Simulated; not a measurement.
# CaF2 (Fm-3m): the host for defect calculations, part 2 of 2

Aim: the runs on the perfect crystal CaF2 (Fm-3m) that a defect calculation needs first.

Plane-wave PAW DFT, PBE; relaxation of the defect-free supercell in its symmetry (the session's first sound run).

So far: The structure; Defect free supercell relaxed in its symmetry; Defect free supercell relaxed from displaced atoms.

### 4. Host on a dense mesh

This step: plane-wave PAW DFT, PBE; single point of the defect-free host, a test of the k-point sampling.

System of this step: CaF2 (Fm-3m). The structure is cubic, space group Fm-3m (No. 225). Conventional cell: a = 5.512 Å, b = 5.512 Å, c = 5.512 Å, α = 90.00°, β = 90.00°, γ = 90.00°. Ca has 8 F at 2.39 Å nearest. F has 4 Ca at 2.39 Å nearest. Farther neighbours and most contacts between anions are not listed.

dense/input.yaml

```yaml
crystal:
  lattice:
    - [0.0, 2.7558795701, 2.7558795701]
    - [2.7558795701, 0.0, 2.7558795701]
    - [2.7558795701, 2.7558795701, 0.0]
  atoms:
    - { symbol: Ca, position: [0.0, 0.0, 0.0] }
    - { symbol: F, position: [0.75, 0.75, 0.75] }
    - { symbol: F, position: [0.25, 0.25, 0.25] }
basis:
  ecutwfc: 420
  xc_grid: 2
hamiltonian:
  xc: pbe
kpoints:
  mp_grid: { grid: [9, 9, 9] }
scf:
  occupations: { method: fermi_dirac, width: 0.01 }
  max_iter: 100
  lower_state_search: "off"
checkpoint:
  write: "../dense.run"
  compress: false
  write_wavefunctions: false
  write_every: 100000
```

Command:

```bash
$ dft run input.yaml --threads 4 --pin off --max-ram 9420MiB --backend cpu --events-out ev --progress --plain --runs-dir out
```

Numbers of over 12 decimals in the logs are rounded to 6 here.

Output:

```text
[...]
Crystal: 3 atoms, lattice volume = 41.861 Å³
Basis set: ecut = 420 eV, 869 PW (Γ), exchange–correlation on 54×54×54 points (8 copies of the dense FFT grid, shifted against one another)
Bands: 16, of which v1, the nominal top of the filled ones, is band 12 counted from 1 (11 counted from 0)
Symmetry: 48 space group operations
[...]
k-points: 35 of 729
[...]
SCF iter   1: F=—  HF=-3439.810818 eV  |F-HF|=—  |Δ(HF+E_count)|=         —  Δρ=7.32e-4  dr2=1.29e-4  ethr=1.77e-3  ⟨swp⟩=7.0  Hψ=3527  notcnv=0
[...]
SCF iter   6: F=-3439.810790 eV  HF=-3439.810790 eV  |F-HF|=2.73e-8  |Δ(HF+E_count)|=   7.09e-9  Δρ=1.04e-5  dr2=3.47e-8  ethr=4.17e-10  ⟨swp⟩=2.0  Hψ=1120  notcnv=0
SCF 1 converged in 6 iterations: F = -3439.810790 eV  dr2 = 3.47e-8
[...]
SCF converged after 6 iterations
Free energy (F): -3439.810790 eV
[...]
Internal energy: -3439.810790 eV  (E = F + TS)
E sigma→0 (E₀):  -3439.810790 eV
Fermi energy:    6.641959 eV
[...]
```

It took 0.97 s on 4 threads of Arm Neoverse V1, shared host; peak memory 0.28 GiB; 1.9 s of CPU time.

### 5. Defect free supercell at the zone centre

The supercell is run at the zone centre, to see how far that sampling misses the dense mesh.

System of this step: CaF2 (Fm-3m). It takes space group Fm-3m (No. 225, cubic). The conventional cell has a = 5.512 Å, b = 5.512 Å, c = 5.512 Å, α = 90.00°, β = 90.00°, γ = 90.00°. Nearest to Ca lie 8 F at 2.39 Å. F has 4 Ca at 2.39 Å nearest. Farther neighbours and most contacts between anions are not listed.

pristine.sampling_gamma/input.yaml

```yaml
crystal:
  lattice:
    - [0.0, 5.5117591402, 5.5117591402]
    - [5.5117591402, 0.0, 5.5117591402]
    - [5.5117591402, 5.5117591402, 0.0]
  atoms:
    - { symbol: Ca, position: [0.0, 0.0, 0.0] }
    - { symbol: F, position: [0.375, 0.375, 0.375] }
    - { symbol: F, position: [0.125, 0.125, 0.125] }
    - { symbol: Ca, position: [0.0, 0.0, 0.5] }
    - { symbol: F, position: [0.375, 0.375, 0.875] }
    - { symbol: F, position: [0.125, 0.125, 0.625] }
    - { symbol: Ca, position: [0.0, 0.5, 0.0] }
    - { symbol: F, position: [0.375, 0.875, 0.375] }
    - { symbol: F, position: [0.125, 0.625, 0.125] }
    - { symbol: Ca, position: [0.0, 0.5, 0.5] }
    - { symbol: F, position: [0.375, 0.875, 0.875] }
    - { symbol: F, position: [0.125, 0.625, 0.625] }
    - { symbol: Ca, position: [0.5, 0.0, 0.0] }
    - { symbol: F, position: [0.875, 0.375, 0.375] }
    - { symbol: F, position: [0.625, 0.125, 0.125] }
    - { symbol: Ca, position: [0.5, 0.0, 0.5] }
    - { symbol: F, position: [0.875, 0.375, 0.875] }
    - { symbol: F, position: [0.625, 0.125, 0.625] }
    - { symbol: Ca, position: [0.5, 0.5, 0.0] }
    - { symbol: F, position: [0.875, 0.875, 0.375] }
    - { symbol: F, position: [0.625, 0.625, 0.125] }
    - { symbol: Ca, position: [0.5, 0.5, 0.5] }
    - { symbol: F, position: [0.875, 0.875, 0.875] }
    - { symbol: F, position: [0.625, 0.625, 0.625] }
basis:
  ecutwfc: 420
  xc_grid: 2
hamiltonian:
  xc: pbe
kpoints:
  mp_grid: { grid: [1, 1, 1] }
scf:
  occupations: { method: fermi_dirac, width: 0.01 }
  max_iter: 100
  lower_state_search: "off"
checkpoint:
  write: "../pristine.sampling_gamma.run"
  compress: false
  write_wavefunctions: false
  write_every: 100000
```

Output:

```text
[...]
Crystal: 24 atoms, lattice volume = 334.889 Å³
Basis set: ecut = 420 eV, 6567 PW (Γ), exchange–correlation on 108×108×108 points (8 copies of the dense FFT grid, shifted against one another)
Bands: 120, of which v1, the nominal top of the filled ones, is band 96 counted from 1 (95 counted from 0)
Symmetry: 384 space group operations
[...]
k-points: 1
[...]
SCF iter   1: F=—  HF=-27518.210893 eV  |F-HF|=—  |Δ(HF+E_count)|=         —  Δρ=1.21e-3  dr2=3.69e-3  ethr=1.77e-3  ⟨swp⟩=11.0  Hψ=644  notcnv=0  defer=3
[...]
SCF iter   3: F=—  HF=-27518.213874 eV  |F-HF|=—  |Δ(HF+E_count)|=   5.00e-4  Δρ=1.99e-4  dr2=5.93e-5  ethr=1.41e-7  ⟨swp⟩=2.0  Hψ=148  notcnv=0  defer=11
automatic band count: iteration 3 solves 111 bands in place of 120: the levels show a gap, and the empty bands left out lie too high to hold charge; the band table lists the bands solved (type scf.n_extra_bands for more)
SCF iter   4: F=—  HF=-27518.211589 eV  |F-HF|=—  |Δ(HF+E_count)|=   2.28e-3  Δρ=2.53e-5  dr2=2.83e-6  ethr=3.09e-8  ⟨swp⟩=2.0  Hψ=197  notcnv=0  defer=11
[...]
SCF iter   6: F=-27518.211590 eV  HF=-27518.211590 eV  |F-HF|=3.53e-8  |Δ(HF+E_count)|=   2.07e-7  Δρ=1.80e-6  dr2=1.24e-8  ethr=4.13e-11  ⟨swp⟩=1.0  Hψ=291  notcnv=0
SCF 1 converged in 6 iterations: F = -27518.211590 eV  dr2 = 1.24e-8
[...]
SCF converged after 6 iterations
Free energy (F): -27518.211590 eV
[...]
Internal energy: -27518.211590 eV  (E = F + TS)
E sigma→0 (E₀):  -27518.211590 eV
Fermi energy:    6.659430 eV
[...]
```

Wall time 1.6 s (4 threads); peak memory 0.43 GiB.

### 6. Defect free supercell at the quarter point

The supercell is run at one point off the zone centre, to see how far that sampling misses the dense mesh.

pristine.sampling_quarter/input.yaml, as its differences from pristine.sampling_gamma/input.yaml of step 5:

```diff
@@ -36,3 +36,3 @@
 kpoints:
-  mp_grid: { grid: [1, 1, 1] }
+  mp_grid: { grid: [1, 1, 1], shift: [0.25, 0.25, 0.25] }
 scf:
@@ -42,3 +42,3 @@
 checkpoint:
-  write: "../pristine.sampling_gamma.run"
+  write: "../pristine.sampling_quarter.run"
   compress: false
```

Output:

```text
[...]
Crystal: 24 atoms, lattice volume = 334.889 Å³
Basis set: ecut = 420 eV, 6567 PW (Γ), exchange–correlation on 108×108×108 points (8 copies of the dense FFT grid, shifted against one another)
Bands: 120, of which v1, the nominal top of the filled ones, is band 96 counted from 1 (95 counted from 0)
Symmetry: 96 space group operations
k-points: 1
[...]
SCF iter   1: F=—  HF=-27518.360509 eV  |F-HF|=—  |Δ(HF+E_count)|=         —  Δρ=6.79e-4  dr2=6.47e-4  ethr=1.77e-3  ⟨swp⟩=8.0  Hψ=536  notcnv=0  defer=7
[...]
SCF iter   6: F=-27518.361816 eV  HF=-27518.361816 eV  |F-HF|=8.09e-9  |Δ(HF+E_count)|=   7.44e-7  Δρ=1.00e-6  dr2=3.02e-9  ethr=5.21e-11  ⟨swp⟩=2.0  Hψ=211  notcnv=0
SCF 1 converged in 6 iterations: F = -27518.361816 eV  dr2 = 3.02e-9
[...]
SCF converged after 6 iterations
Free energy (F): -27518.361816 eV
[...]
Internal energy: -27518.361816 eV  (E = F + TS)
E sigma→0 (E₀):  -27518.361816 eV
Fermi energy:    6.791340 eV
[...]
```

Wall time 1.7 s (4 threads); peak memory 0.51 GiB.

### 7. Results

```
supercell relaxed in its symmetry less the displaced and relaxed one : 0.000 eV
energy an atom at the zone centre alone less that on the dense mesh  : 0.011 eV
energy an atom at one point at (¼, ¼, ¼) less that on the dense mesh : 0.005 eV
```

Step 3: The energy fell by 0.223 eV from the randomly displaced start; against the sites as typed, F15 ends farthest off, by 0.01 Å, once the mean shift is taken out. The displaced cell ends within 0.01 eV of the symmetric one relaxed in its symmetry, so no lower structure shows in this supercell. All at zero temperature.

[Logs are printed without paths, hosts, clocks, repeated set-up lines and the standing remarks that a program may print on its own settings, such as how far it seeks lower states.]

[Hosts, paths, dates, database ids (printed as entryN), source tags and the programs' standing remarks are cut or masked in the printed files.]

[Runs of the host that timed out are not shown.]

[For some hosts the program warned that the k-mesh of the response run may be too coarse for force constants and the static dielectric constant; such warnings are not always shown.]
